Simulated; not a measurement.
A series of runs on AlIn2N3 (Cmc2_1).

```yaml
crystal:
  lattice:
    - [5.14810, -2.96287, 0.00000]
    - [5.14810, 2.96287, 0.00000]
    - [0.00000, 0.00000, 5.50004]
  atoms:
    - { symbol: Al, position: [0.34124, 0.65876, 0.98922] }
    - { symbol: Al, position: [0.65876, 0.34124, 0.48922] }
    - { symbol: In, position: [0.98830, 0.33541, 0.98712] }
    - { symbol: In, position: [0.66459, 0.01171, 0.98712] }
    - { symbol: In, position: [0.01171, 0.66459, 0.48712] }
    - { symbol: In, position: [0.33541, 0.98830, 0.48712] }
    - { symbol: N, position: [0.96886, 0.33296, 0.38564] }
    - { symbol: N, position: [0.66704, 0.03114, 0.38564] }
    - { symbol: N, position: [0.03114, 0.66704, 0.88564] }
    - { symbol: N, position: [0.33296, 0.96886, 0.88564] }
    - { symbol: N, position: [0.36864, 0.63136, 0.33727] }
    - { symbol: N, position: [0.63136, 0.36864, 0.83727] }
```

The cell and positions are those that the Materials Project relaxed with its own functionals (PBE, PBE+U or r2SCAN), kept fixed.

Gaps on one mesh (3×3×2 mesh, 699 empty bands, screening to 150 eV, PAW set soft_1 files) as the start is changed. Program: an electronic-structure code.

| run | U (eV) | start gap (eV) | G0W0 gap (eV) |
| --- | --- | --- | --- |
| PBE | 0 | 0.879 | 1.477 |
| PBE+U(In-d,5) | 5 | 0.927 | 1.513 |
| PBE+U(In-d,8) | 8 | 0.949 | 1.533 |

Fit the last column against U by a straight line and predict the withheld run, PBE+U(In-d,4) (U = 4). How good is the prediction?

Least squares: the means are x = 4.333 and y = 1.508 eV; Σ(x − x̄)(y − ȳ) = 0.2291 and Σ(x − x̄)² = 32.67, so the slope is 0.007014.

G0W0: 1.477 +0.00701 x eV, with an r.m.s. residual of 0.000 eV. It predicts 1.505 eV; the run gave 1.505 eV, a miss of +0.000 eV, 0 % of the range of the series. The prediction is good.

The slopes are 0.009 (start) and 0.007 (G0W0) eV per unit.

Limits: not at the basis limit; no spin-orbit coupling; coarse k mesh.

Measured cost of this study's runs, whether or not they are used above (G0W0, AlIn2N3, 12 atoms, k-mesh 3×3×2, cutoff 420 eV, 699 empty bands, screening cutoff 150 eV, contour deformation), all on 1 × NVIDIA H100 80GB HBM3 (shared by up to 6 runs) with 2 threads of AMD EPYC 7R13 (Zen 3), shared host:

| level | runs | wall time |
| --- | --- | --- |
| PBE | 1 | 29 s |
| PBE+U | 3 | 15 to 18 s each |

[Paths, hosts, dates, memory and timing lines, banners, echoed tables and standing remarks are left out of the program output.]

[Logs are printed without paths, hosts, clocks, repeated set-up lines and the standing remarks that a program may print on its own settings, such as how far it seeks lower states.]

[Runs of the session that timed out or met a known fault of the program may be left out.]

[Cells called generated may have been cut or substituted from an entry of the Crystallography Open Database or the Materials Project.]

[Hosts, paths, dates, database ids (printed as entryN), source tags and the programs' standing remarks are cut or masked in the printed files.]
